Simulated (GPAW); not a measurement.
# Angle-resolved view of the (100) face of fcc Ag (6-atom slab), part 4 of 4

Wanted: the bands by layer, the work function or ionisation potential, and valence spectra of the (100) face of fcc Ag (6-atom slab). Spin–orbit coupling is left out of the bands unless a step names it.

What experiments report for this system:
- Work function, bare Ag(001) substrate: 4.36 eV (photoemission secondary electron cut-off; sputtered and annealed single crystal in UHV). “Tunable Energy Level Alignment in the Multilayers of Carboxylic Acids on Silver”, 2022, arxiv:2204.02141.
- Work function, clean Ag(100) surface: 4.38 eV (synchrotron photoelectron spectroscopy, secondary electron cut-off; sputtered and annealed single crystal in UHV). “Robust Dipolar Layers between Organic Semiconductors and Silver for Energy-Level Alignment”, 2023, arxiv:2312.08233.
- Work function, clean Ag(100) surface: 4.38 eV (secondary electron cutoff, synchrotron photoelectron spectroscopy; single crystal cleaned by Ar+ sputtering and annealing in UHV). “Robust Dipolar Layers between Organic Semiconductors and Silver for Energy-Level Alignment”, 2024, pmc:11009919.

GPAW 26.7.0; DFT, PBEsol, PAW datasets of GPAW, plane waves, scalar-relativistic.

So far, work function, upper face (eV): step 3 (relaxation) 4.35; step 4 (layer-resolved bands, DOS and potential) 4.40.

## 5. Core holes

System of this step: Ag. The cell holds 24 atoms: 24 Ag. Its edges and angles: a = 5.778 Å, b = 8.171 Å, c = 23.214 Å, α = 90.0°, β = 90.0°, γ = 135.0°. It derives from Ag. How the cell was made: stoichiometric; both faces alike. Regions: L1, 4 atoms (4 Ag); L2, 4 atoms (4 Ag); L3, 4 atoms (4 Ag); mid, 4 atoms (4 Ag); rest, 8 atoms (8 Ag). Vacuum lies along c.

Core levels are what XPS measures. Each chosen atom gets a core hole in a self-consistent pass of its own, in a cell repeated 2×2×1 to part the hole from its images.

The input, run.py:

```python
import json
import numpy as np
from ase import Atoms
from ase.parallel import paropen
from gpaw import GPAW, PW, FermiDirac, Mixer, MixerDif, setup_paths

setup_paths.insert(0, '.')
atoms = Atoms(['Ag', 'Ag', 'Ag', 'Ag', 'Ag', 'Ag', 'Ag', 'Ag', 'Ag', 'Ag', 'Ag', 'Ag', 'Ag', 'Ag', 'Ag', 'Ag', 'Ag', 'Ag', 'Ag', 'Ag', 'Ag', 'Ag', 'Ag', 'Ag'],
              cell=[[5.77777, 0.0, 0.0], [-5.77777, 5.77777, 0.0], [0.0, 0.0, 23.21375]],
              scaled_positions=[[0.5, 0.5, 0.713692], [0.5, 1.0, 0.713692], [1.0, 0.5, 0.713692], [1.0, 1.0, 0.713692], [0.5, 0.25, 0.629565], [0.5, 0.75, 0.629565], [1.0, 0.25, 0.629565], [1.0, 0.75, 0.629565], [0.5, 0.5, 0.543999], [0.5, 1.0, 0.543999], [1.0, 0.5, 0.543999], [1.0, 1.0, 0.543999], [0.5, 0.25, 0.456001], [0.5, 0.75, 0.456001], [1.0, 0.25, 0.456001], [1.0, 0.75, 0.456001], [0.5, 0.5, 0.37045], [0.5, 1.0, 0.37045], [1.0, 0.5, 0.37045], [1.0, 1.0, 0.37045], [0.5, 0.25, 0.286333], [0.5, 0.75, 0.286333], [1.0, 0.25, 0.286333], [1.0, 0.75, 0.286333]],
              pbc=(True, True, True))
params = dict(mode=PW(420),
              xc='PBEsol',
              kpts={'size': (10, 10, 1), 'gamma': True},
              occupations=FermiDirac(0.05),
              nbands=-8,
              maxiter=200,
              txt='gs.txt',
              mixer=Mixer(0.05, 8, 80))
atoms.calc = calc = GPAW(**params)
atoms.get_potential_energy()
ef = calc.get_fermi_level()
nk, ns = len(calc.get_ibz_k_points()), calc.get_number_of_spins()
out = dict(free=atoms.get_potential_energy(force_consistent=True), ef=ef, nel=calc.get_number_of_electrons(), cell=atoms.cell[:], frac=atoms.get_scaled_positions(wrap=False),
           eig=[[calc.get_eigenvalues(k, s) for k in range(nk)] for s in range(ns)], forces=atoms.get_forces(apply_constraint=False))
out['v'] = calc.get_electrostatic_potential().mean(axis=(0, 1))
out['site_potential'] = calc.get_atomic_electrostatic_potentials()
e0 = out['free'] + calc.get_reference_energy()
out['levels'] = {}
for i in [0, 4, 8, 12]:
    hole = atoms.copy()
    hole.calc = GPAW(**{**params, 'charge': -1, 'txt': f'hole{i}.txt', 'setups': {**params.get('setups', {}), i: 'hole' + params.get('setups', {}).get(atoms[i].symbol, '')}})
    out['levels'][i] = hole.get_potential_energy(force_consistent=True) + hole.calc.get_reference_energy() - e0
    with paropen('out.json', 'w') as f:
        json.dump(out, f, default=lambda a: a.tolist())
```

The run is started by

```sh
$ gpaw-setup -f PBEsol Ag > setup.log
$ gpaw-setup -f PBEsol --core-hole=3d,1.0 --name=hole Ag > setup.log
$ OMP_NUM_THREADS=1 mpirun -n 8 gpaw python run.py > run.log
```

Output:

```text
__  _  _
 | _ |_)|_||  |
 |__||  | ||/\| - 26.7.0

units:  Angstrom and eV
cores:  8
OpenMP: True

Versions:

Paths:

Git-hashes:

OMP_NUM_THREADS: 1

Environment variables:
  GPAW_CPUPY:          False
  GPAW_DEBUG:          False
  GPAW_MPI_BACKEND:    cgpaw
  GPAW_MPI_OPTIONS:    None
  GPAW_NO_C_EXTENSION: False
  GPAW_NO_GPU_MPI:     False
  GPAW_TRACE:          False
  GPAW_USE_GPUS:       False

Input parameters:
  mode=PW(ecut=420.0),
  kpts=MonkhorstPack(size=(10, 10, 1), gamma=True),
  maxiter=200,
  mixer=Pulay(name='pulay', nmaxold=8, beta=0.05, weight=80, sigma=0.015, g_ss=None),
  nbands=-8,
  occupations=Occupations(name='fermi-dirac', width=0.05, fixmagmom=False),
  xc=XC(name='PBEsol')

Diagonalizing LCAO Hamiltonian
Converting LCAO to pw mode

          Ag     Ag
               Ag     Ag

             Ag     Ag
[...]
Ag     Ag
                  Ag     Ag

Atoms  # Å, Bohr magnetons
|    | symbol |         x |        y |         z |    initial magnetic moments |
|----|--------|-----------|----------|-----------|-----------------------------|
|  0 |     Ag |  0.000000 | 2.888885 | 16.567468 | ( 0.0000,  0.0000,  0.0000) |
|  1 |     Ag | -2.888885 | 5.777770 | 16.567468 | ( 0.0000,  0.0000,  0.0000) |
|  2 |     Ag |  2.888885 | 2.888885 | 16.567468 | ( 0.0000,  0.0000,  0.0000) |
[...]
| 22 |     Ag |  4.333328 | 1.444443 |  6.646863 | ( 0.0000,  0.0000,  0.0000) |
| 23 |     Ag |  1.444443 | 4.333328 |  6.646863 | ( 0.0000,  0.0000,  0.0000) |

Unit cell  # Å
| periodic |         x |        y |         z |   lengths |     angles |
|----------|-----------|----------|-----------|-----------|------------|
|      yes |  5.777770 | 0.000000 |  0.000000 |  5.777770 |  90.000000 |
|      yes | -5.777770 | 5.777770 |  0.000000 |  8.171001 |  90.000000 |
|      yes |  0.000000 | 0.000000 | 23.213750 | 23.213750 | 135.000000 |

Number of symmetries: 4
Symmetry operations  # r_c * U_cc + t_c -> r_c
|   | kind |            matrix            |
|---|------|------------------------------|
| 0 |  σ   |  1, 1, 0,  0,-1, 0,  0, 0, 1 |
| 1 |  E   |  1, 0, 0,  0, 1, 0,  0, 0, 1 |
| 2 |  C2  | -1, 0, 0,  0,-1, 0,  0, 0, 1 |
| 3 |  σ   | -1,-1, 0,  0, 1, 0,  0, 0, 1 |

BZ-sampling:
  Number of BZ points: 100
  Number of IBZ points: 31

  Monkhorst-Pack size: [10, 10, 1]
  Monkhorst-Pack shift: [0.05, 0.05, 0.0]

K-points  # in reciprocal-cell coordinates
|     |                                coordinates |     weight |
|-----|--------------------------------------------|------------|
|   0 | (  0.00000000,   0.00000000,   0.00000000) | 0.01000000 |
|   1 | (  0.10000000,  -0.20000000,   0.00000000) | 0.02000000 |
[...]
Using partial waves for Ag as LCAO basis

Reference energy: -3468695.221850  # eV

eigensolver:
  PPCG
  Converge bands: occupied
  niter=2

density mixing:
  Pulay-Mixer
  Linear mixing parameters: 0.05
  Old densities: 8
  Fourier metric: weight=80, sigma=0.015

occupation numbers:
  Fermi-Dirac:
    width: 0.0500  # eV

poisson solver:
  ecut: 3360.0  # eV

xc functional:
  name: PBEsol with 2 nearest neighbor stencil

Initialization done in: 42.107 s

convergence criteria:
- Maximum [total energy] change in last 3 cyles: 0.0005 eV / valence electron
- Maximum integral of absolute [dens]ity change: 0.0001 electrons / valence electron
- Maximum integral of absolute [eigenst]ate change: 4e-08 eV^2 / valence electron
maximum number of iterations: 200

SCF iterations
|iter     |     time |      energy | eigst |  dens |
|---------|----------|-------------|-------|-------|
|iter:   1|       0s |  -83.926945 | -0.25 |       |
|iter:   2|      56s |  -82.526272 | -1.48 | -1.32 |
|iter:   3|     113s |  -77.860267 | -1.13 | -1.36 |
|iter:   4|     170s |  -77.757454 | -2.36 | -1.99 |
|iter:   5|     227s |  -77.642237 | -2.53 | -2.03 |
|iter:   6|     283s |  -77.611317c| -2.99 | -2.27 |
|iter:   7|     340s |  -77.595899c| -3.26 | -2.50 |
|iter:   8|     397s |  -77.594924c| -3.70 | -2.99 |
|iter:   9|     453s |  -77.593535c| -4.23 | -3.10 |
|iter:  10|     510s |  -77.593020c| -4.52 | -3.33 |
|iter:  11|     567s |  -77.593081c| -4.98 | -3.73 |
|iter:  12|     624s |  -77.593171c| -5.31 | -3.80 |
|iter:  13|     681s |  -77.593196c| -5.59 | -4.04c|
|iter:  14|     738s |  -77.593204c| -6.01 | -4.36c|
|iter:  15|     795s |  -77.593222c| -6.14 | -4.42c|
|iter:  16|     852s |  -77.593224c| -6.56 | -4.71c|
|iter:  17|     909s |  -77.593226c| -6.74 | -4.79c|
|iter:  18|     965s |  -77.593226c| -7.07 | -4.89c|
|iter:  19|    1022s |  -77.593228c| -7.16 | -5.10c|
|iter:  20|    1059s |  -77.593228c| -7.40c| -5.27c|

Converged in 20 steps
SCF loop duration: 1116.676 s (55.834 s/step)
Energy contributions relative to reference atoms: (reference = -3468695.221850)

Energy contributions:
  Kinetic:         -65.359302
  Coulomb:          32.198512
  Zero:              5.024215
  External:          0.000000
  Xc:              -49.432950
  Entropy:          -0.047404
  Spinorbit:         0.000000
  ----------------------------
  Free energy:     -77.616930
  Extrapolated:    -77.593228

dipole moment: (-108.609171, -108.609148, 0.000050)  # |e|*Ang

Fermi level: 2.242
Eigenvalues  # (at kpt = [0.000, 0.000, 0.000])
| band index |      eig [eV] | occ [0-2] |
|------------|---------------|-----------|
|          0 |       -53.300 |     2.000 |
|        ... |               |           |
|        197 |         1.647 |     2.000 |
|        198 |         1.647 |     2.000 |
[...]
|        210 |         3.795 |     0.000 |
|        211 |         4.100 |     0.000 |

No gap
No difference between direct/indirect transitions

Forces  # eV/Ang
|        x |        y |        z |
|----------|----------|----------|
|  0.00000 |  0.00000 |  0.05255 |  # Ag   0
|  0.00000 |  0.00000 |  0.05255 |  # Ag   1
|  0.00000 |  0.00000 |  0.05256 |  # Ag   2
[...]
| -0.00000 |  0.00000 | -0.05329 |  # Ag  22
|  0.00000 | -0.00000 | -0.05329 |  # Ag  23

Force computation time: 8.033  # s
```

The job ended after 46 min (8 MPI ranks of Arm Neoverse V1, shared host).

The run was cut off at its time limit.

## 6. Results

```
work function          : 4.40 eV
states held at the top : -2.46 eV at (½,0) (50 % on each face); -2.76 eV at (½,0) (50 % on each face); -2.93 eV at Γ (48 % on each face)
```

What this shows: The Fermi level of the (100) face of fcc Ag (6-atom slab) lies 4.40 eV below the vacuum. 3 levels of weight over 0.3 between −3.0 and 1.7 eV at the labelled points keep to the outer layers (over 36 % in the top region, under 6 % in the middle), as surface states do (in so thin a slab a quantum-well level with a node in the middle can look the same); of these the nearest to the zero is at -2.46 eV ((½,0)). Against experiment, the work function is 4.40 eV here and 4.36 eV measured (“Tunable Energy Level Alignment in the Multilayers of Carboxylic Acids on Silver”, 2022, arxiv:2204.02141), alike to 0.05 eV. Papers on this face give 4.36 to 4.64 eV, so a single measurement carries that much doubt. Small or evenly spaced maxima in the DOS and spectra can be ripples of the k-mesh or the slab's few quantum-well levels. Spin–orbit coupling is left out, which matters for the heavy atoms here. The slab's own atoms span 9.9 Å, so bulk bands appear as a few quantum-well levels, and states of the two faces can mix.

[Logs are printed without paths, hosts, clocks, repeated set-up lines and the standing remarks that a program may print on its own settings, such as how far it seeks lower states.]

[Hosts, paths, dates, database ids (printed as entryN), source tags and the programs' standing remarks are cut or masked in the printed files.]

[Maps of the electrostatic potential energy from the unnamed code leave out the sawtooth potential of an applied field or a dipole correction, so their vacuum need not be flat; work functions include it.]
